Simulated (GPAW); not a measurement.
# Bands by layer and vacuum level of the (110) face of bcc Na (6-atom slab), part 4 of 4

How far below the vacuum do the levels of the (110) face of bcc Na (6-atom slab) lie, and where along the normal do they sit?

GPAW 26.7.0; DFT, PBEsol, PAW datasets of GPAW, plane waves, scalar-relativistic.

So far, work function, upper face (eV): step 2 (relaxing the atoms) 2.79; step 3 (layer-resolved bands, DOS and potential) 2.79; step 4 (before relaxation) 2.83.

**5. Other settings: mixer = [0.02, 5, 100]**

This step: DFT, PBEsol, PAW datasets of GPAW, plane waves, scalar-relativistic; changed: mixer = [0.02, 5, 100] (GPAW 26.7.0).

Some settings are changed to see whether the read-outs move.

run.py reads:

```python
import json
import numpy as np
from ase import Atoms
from ase.parallel import paropen
from gpaw import GPAW, PW, FermiDirac, Mixer, MixerDif, setup_paths

setup_paths.insert(0, '.')
atoms = Atoms(['Na', 'Na', 'Na', 'Na', 'Na', 'Na'],
              cell=[[3.708321, 0.0, 0.0], [-4.944428, 3.496238, 0.0], [0.0, 0.0, 28.139156]],
              scaled_positions=[[1.0, 1.0, 0.758424], [1.0, 0.5, 0.65613], [1.0, 1.0, 0.553801], [1.0, 0.5, 0.446199], [1.0, 1.0, 0.343896], [1.0, 0.5, 0.24155]],
              pbc=(True, True, True))
params = dict(mode=PW(420),
              xc='PBEsol',
              kpts={'size': (18, 18, 1), 'gamma': True},
              occupations=FermiDirac(0.05),
              nbands=-13,
              maxiter=200,
              txt='gs.txt',
              mixer=Mixer(0.02, 5, 100))
atoms.calc = calc = GPAW(**params)
atoms.get_potential_energy()
ef = calc.get_fermi_level()
nk, ns = len(calc.get_ibz_k_points()), calc.get_number_of_spins()
out = dict(free=atoms.get_potential_energy(force_consistent=True), ef=ef, nel=calc.get_number_of_electrons(), cell=atoms.cell[:], frac=atoms.get_scaled_positions(wrap=False),
           eig=[[calc.get_eigenvalues(k, s) for k in range(nk)] for s in range(ns)], forces=atoms.get_forces(apply_constraint=False))
out['v'] = calc.get_electrostatic_potential().mean(axis=(0, 1))
dos = calc.dos(shift_fermi_level=False)
e = ef + np.arange(-30, 12, 0.05)
out['e'], out['dos'] = e - ef, dos.raw_dos(e, width=0.15)
with paropen('out.json', 'w') as f:
    json.dump(out, f, default=lambda a: a.tolist())
```

Command:

```console
gpaw-setup -f PBEsol Na > setup.log
OMP_NUM_THREADS=1 mpirun -n 4 gpaw python run.py > run.log
```

Numbers of over 12 decimals in the logs are rounded to 6 here.

The log of the run:

```text
__  _  _
 | _ |_)|_||  |
 |__||  | ||/\| - 26.7.0

units:  Angstrom and eV
cores:  4
OpenMP: True

Versions:

Paths:

Git-hashes:

OMP_NUM_THREADS: 1

Environment variables:
  GPAW_CPUPY:          False
  GPAW_DEBUG:          False
  GPAW_MPI_BACKEND:    cgpaw
  GPAW_MPI_OPTIONS:    None
  GPAW_NO_C_EXTENSION: False
  GPAW_NO_GPU_MPI:     False
  GPAW_TRACE:          False
  GPAW_USE_GPUS:       False

Input parameters:
  mode=PW(ecut=420.0),
  kpts=MonkhorstPack(size=(18, 18, 1), gamma=True),
  maxiter=200,
  mixer=Pulay(name='pulay', nmaxold=5, beta=0.02, weight=100, sigma=0.015, g_ss=None),
  nbands=-13,
  occupations=Occupations(name='fermi-dirac', width=0.05, fixmagmom=False),
  xc=XC(name='PBEsol')

Diagonalizing LCAO Hamiltonian
Converting LCAO to pw mode

         Na

             Na

         Na

             Na

         Na

             Na

Atoms  # Å, Bohr magnetons
|   | symbol |         x |        y |         z |    initial magnetic moments |
|---|--------|-----------|----------|-----------|-----------------------------|
| 0 |     Na | -1.236107 | 3.496238 | 21.341411 | ( 0.0000,  0.0000,  0.0000) |
| 1 |     Na |  1.236107 | 1.748119 | 18.462944 | ( 0.0000,  0.0000,  0.0000) |
| 2 |     Na | -1.236107 | 3.496238 | 15.583493 | ( 0.0000,  0.0000,  0.0000) |
| 3 |     Na |  1.236107 | 1.748119 | 12.555663 | ( 0.0000,  0.0000,  0.0000) |
| 4 |     Na | -1.236107 | 3.496238 |  9.676943 | ( 0.0000,  0.0000,  0.0000) |
| 5 |     Na |  1.236107 | 1.748119 |  6.797013 | ( 0.0000,  0.0000,  0.0000) |

Unit cell  # Å
| periodic |         x |        y |         z |   lengths |     angles |
|----------|-----------|----------|-----------|-----------|------------|
|      yes |  3.708321 | 0.000000 |  0.000000 |  3.708321 |  90.000000 |
|      yes | -4.944428 | 3.496238 |  0.000000 |  6.055663 |  90.000000 |
|      yes |  0.000000 | 0.000000 | 28.139156 | 28.139156 | 144.735615 |

Number of symmetries: 2
Symmetry operations  # r_c * U_cc + t_c -> r_c
|   | kind |            matrix            |
|---|------|------------------------------|
| 0 |  E   |  1, 0, 0,  0, 1, 0,  0, 0, 1 |
| 1 |  C2  | -1, 0, 0,  0,-1, 0,  0, 0, 1 |

BZ-sampling:
  Number of BZ points: 324
  Number of IBZ points: 164

  Monkhorst-Pack size: [18, 18, 1]
  Monkhorst-Pack shift: [0.027778, 0.027778, 0.0]

K-points  # in reciprocal-cell coordinates
|     |                                coordinates |     weight |
|-----|--------------------------------------------|------------|
|   0 | ( -0.00000000,  -0.00000000,   0.00000000) | 0.00308642 |
|   1 | ( -0.00000000,   0.05555556,   0.00000000) | 0.00617284 |
|   2 | ( -0.00000000,   0.11111111,   0.00000000) | 0.00617284 |
|   3 | ( -0.00000000,   0.16666667,   0.00000000) | 0.00617284 |
|   4 | ( -0.00000000,   0.22222222,   0.00000000) | 0.00617284 |
|   5 | ( -0.00000000,   0.27777778,   0.00000000) | 0.00617284 |
|   6 | ( -0.00000000,   0.33333333,   0.00000000) | 0.00617284 |
|   7 | ( -0.00000000,   0.38888889,   0.00000000) | 0.00617284 |
|   8 | ( -0.00000000,   0.44444444,   0.00000000) | 0.00617284 |
|   9 | ( -0.00000000,   0.50000000,   0.00000000) | 0.00308642 |
| ... |                                            |            |
| 163 | (  0.50000000,   0.50000000,   0.00000000) | 0.00308642 |

Plane wave coefficients: 7162
Cutoff: 420.0 eV

Spin-components: 1 (collinear spins)
Bands:           34
Projectors:      30
Spin-degeneracy: 2
Datatype:        complex128

  Storage: CPU
  Wave functions: 637_269_888 bytes (159_317_472 per core)
  Projectors: 374_864_640 bytes (93_716_160 per core)

Parallelization:
  kpt:    4
  domain: 1
  band:   1

Density:
  Valence electrons: 42.0
  Components: 1
  Grid points: [ 18  30 135]
  Charge: 0.0  # |e|

Potential:
  Grid points: [ 18  30 135]

species:
  Na:
    name:    Sodium
    Z:       11.0
    valence: 7
    core:    4
    charge:  0.0  # [|e|]
    compensation charges:
      type: gauss
      rc: 0.37  # [Å]
      lmax: 2
    cutoffs:
      filter: 2.17  # [Å]
      core: 2.59  # [Å]
    projectors
    | kind |    occ | energy [eV] | rcut [Å] |
    |------|--------|-------------|----------|
    |   3s |  1.000 |      -2.705 |    1.201 |
    |   2p |  6.000 |     -28.654 |    1.217 |
    |   3p |  0.000 |      -0.730 |    1.217 |
    |    s |        |      24.506 |    1.201 |
    |    d |        |       0.000 |    1.238 |

    Using partial waves for Na as LCAO basis

Reference energy: -26447.895124  # eV

eigensolver:
  PPCG
  Converge bands: occupied
  niter=2

density mixing:
  Pulay-Mixer
  Linear mixing parameters: 0.02
  Old densities: 5
  Fourier metric: weight=100, sigma=0.015

occupation numbers:
  Fermi-Dirac:
    width: 0.0500  # eV

poisson solver:
  ecut: 3360.0  # eV

xc functional:
  name: PBEsol with 2 nearest neighbor stencil

Initialization done in: 5.647 s

convergence criteria:
- Maximum [total energy] change in last 3 cyles: 0.0005 eV / valence electron
- Maximum integral of absolute [dens]ity change: 0.0001 electrons / valence electron
- Maximum integral of absolute [eigenst]ate change: 4e-08 eV^2 / valence electron
maximum number of iterations: 200

SCF iterations
|iter     |     time |      energy | eigst |  dens |
|---------|----------|-------------|-------|-------|
|iter:   1|       0s |   -8.191959 | -0.52 |       |
|iter:   2|       9s |   -8.171596 | -2.40 | -1.53 |
|iter:   3|      18s |   -8.139161 | -3.60 | -1.57 |
|iter:   4|      27s |   -8.115512 | -4.06 | -1.64 |
|iter:   5|      36s |   -8.100638 | -3.73 | -1.71 |
|iter:   6|      45s |   -8.090680 | -3.80 | -1.84 |
|iter:   7|      54s |   -8.089885c| -3.57 | -2.04 |
|iter:   8|      63s |   -8.087777c| -4.38 | -2.32 |
|iter:   9|      72s |   -8.087325c| -4.71 | -2.55 |
|iter:  10|      81s |   -8.087311c| -5.67 | -2.88 |
|iter:  11|      90s |   -8.087241c| -6.48 | -2.93 |
|iter:  12|      99s |   -8.087136c| -5.30 | -2.95 |
|iter:  13|     107s |   -8.087114c| -5.98 | -3.49 |
|iter:  14|     116s |   -8.087109c| -7.04 | -3.58 |
|iter:  15|     125s |   -8.087098c| -6.51 | -3.62 |
|iter:  16|     134s |   -8.087099c| -7.70c| -3.98 |
|iter:  17|     143s |   -8.087102c| -7.89c| -4.04c|

Converged in 17 steps
SCF loop duration: 150.672 s (8.863 s/step)
Energy contributions relative to reference atoms: (reference = -26447.895124)

Energy contributions:
  Kinetic:           6.756766
  Coulomb:          -5.994150
  Zero:             -0.202356
  External:          0.000000
  Xc:               -8.634742
  Entropy:          -0.025240
  Spinorbit:         0.000000
  ----------------------------
  Free energy:      -8.099722
  Extrapolated:     -8.087102

dipole moment: (-6.956638, -9.838203, -0.000168)  # |e|*Ang

Fermi level: -0.867
Eigenvalues  # (at kpt = [-0.000, -0.000, 0.000])
| band index |      eig [eV] | occ [0-2] |
|------------|---------------|-----------|
|          0 |       -25.990 |     2.000 |
|        ... |               |           |
|         15 |       -25.719 |     2.000 |
|         16 |       -25.712 |     2.000 |
|         17 |       -25.712 |     2.000 |
|         18 |        -4.003 |     2.000 |
|         19 |        -3.745 |     2.000 |
|         20 |        -3.231 |     2.000 |
|         21 |        -2.586 |     2.000 |
|         22 |        -1.738 |     2.000 |
|         23 |        -0.827 |     0.619 |
|         24 |        -0.056 |     0.000 |
|         25 |         1.155 |     0.000 |
|         26 |         1.522 |     0.000 |
|         27 |         2.652 |     0.000 |
|         28 |         2.704 |     0.000 |
|         29 |         4.526 |     0.000 |
|         30 |         4.562 |     0.000 |
|        ... |               |           |
|         33 |         8.105 |     0.000 |

No gap
No difference between direct/indirect transitions

Forces  # eV/Ang
|       x |       y |        z |
|---------|---------|----------|
| 0.00000 | 0.00000 | -0.02050 |  # Na   0
| 0.00000 | 0.00000 |  0.01693 |  # Na   1
| 0.00000 | 0.00000 | -0.04694 |  # Na   2
| 0.00000 | 0.00000 |  0.04716 |  # Na   3
| 0.00000 | 0.00000 | -0.01761 |  # Na   4
| 0.00000 | 0.00000 |  0.02113 |  # Na   5

Force computation time: 0.555  # s
```

It took 2.6 min on 4 MPI ranks of AMD EPYC 9R45, shared host.

This step gave:

```yaml
free_energy: -8.100 eV
fermi_energy: -0.8667 eV
work_function_upper_face: 2.786 eV
work_function_lower_face: 2.786 eV
dos_at_the_fermi_level: 3.041 states/eV/cell
```

The DOS has structure finer than the step of the table below, so its rows give means over 0.25 eV, whole bins alone (the curve runs from -4.4 to 3.3 eV). Peaks (eV: height): 0.900: 4.12, 2.500: 5.60.

Table of DOS by E, zero at the Fermi level; means over each step:

| E (eV) | DOS (states/eV/cell) |
| --- | --- |
| -3.75 | 0 |
| -3.50 | 0.00235 |
| -3.25 | 0.114 |
| -3.00 | 0.542 |
| -2.75 | 0.960 |
| -2.50 | 1.15 |
| -2.25 | 1.50 |
| -2.00 | 1.61 |
| -1.75 | 1.82 |
| -1.50 | 2.16 |
| -1.25 | 2.15 |
| -1.00 | 2.29 |
| -0.75 | 2.66 |
| -0.50 | 2.72 |
| -0.25 | 2.81 |
| 0.00 | 3.01 |
| 0.25 | 3.29 |
| 0.50 | 3.58 |
| 0.75 | 3.64 |
| 1.00 | 3.91 |
| 1.25 | 3.73 |
| 1.50 | 3.61 |
| 1.75 | 3.85 |
| 2.00 | 4.17 |
| 2.25 | 4.58 |
| 2.50 | 5.36 |
| 2.75 | 4.99 |
| 3.00 | 4.73 |

The two runs compared:

| quantity | this run | base run | difference |
| --- | --- | --- | --- |
| work function, upper face (eV) | 2.786 | 2.7859 | 1.0e-4 |
| work function, lower face (eV) | 2.786 | 2.7859 | 1.0e-4 |

The work function move by 0.00 eV at most against the base run, and the converged energy is the same to the last digits.

**6. What came out**

```
work function : 2.79 eV
```

In words: The Fermi level of the (110) face of bcc Na (6-atom slab) lies 2.79 eV below the vacuum. No level with weight over 0.3 between −3.0 and 3.0 eV at the labelled points has over 36 % of its weight in the top region and under 6 % in the middle, the test used here for a surface state; levels near these limits can still be surface states of a thicker slab. With the starting positions, the work function moves from 2.79 to 2.83 eV. Small or evenly spaced maxima in the DOS and spectra can be ripples of the k-mesh or the slab's few quantum-well levels.

[Logs are printed without paths, hosts, clocks, repeated set-up lines and the standing remarks that a program may print on its own settings, such as how far it seeks lower states.]

[Hosts, paths, dates, database ids (printed as entryN), source tags and the programs' standing remarks are cut or masked in the printed files.]

[Maps of the electrostatic potential energy from the unnamed code leave out the sawtooth potential of an applied field or a dipole correction, so their vacuum need not be flat; work functions include it.]
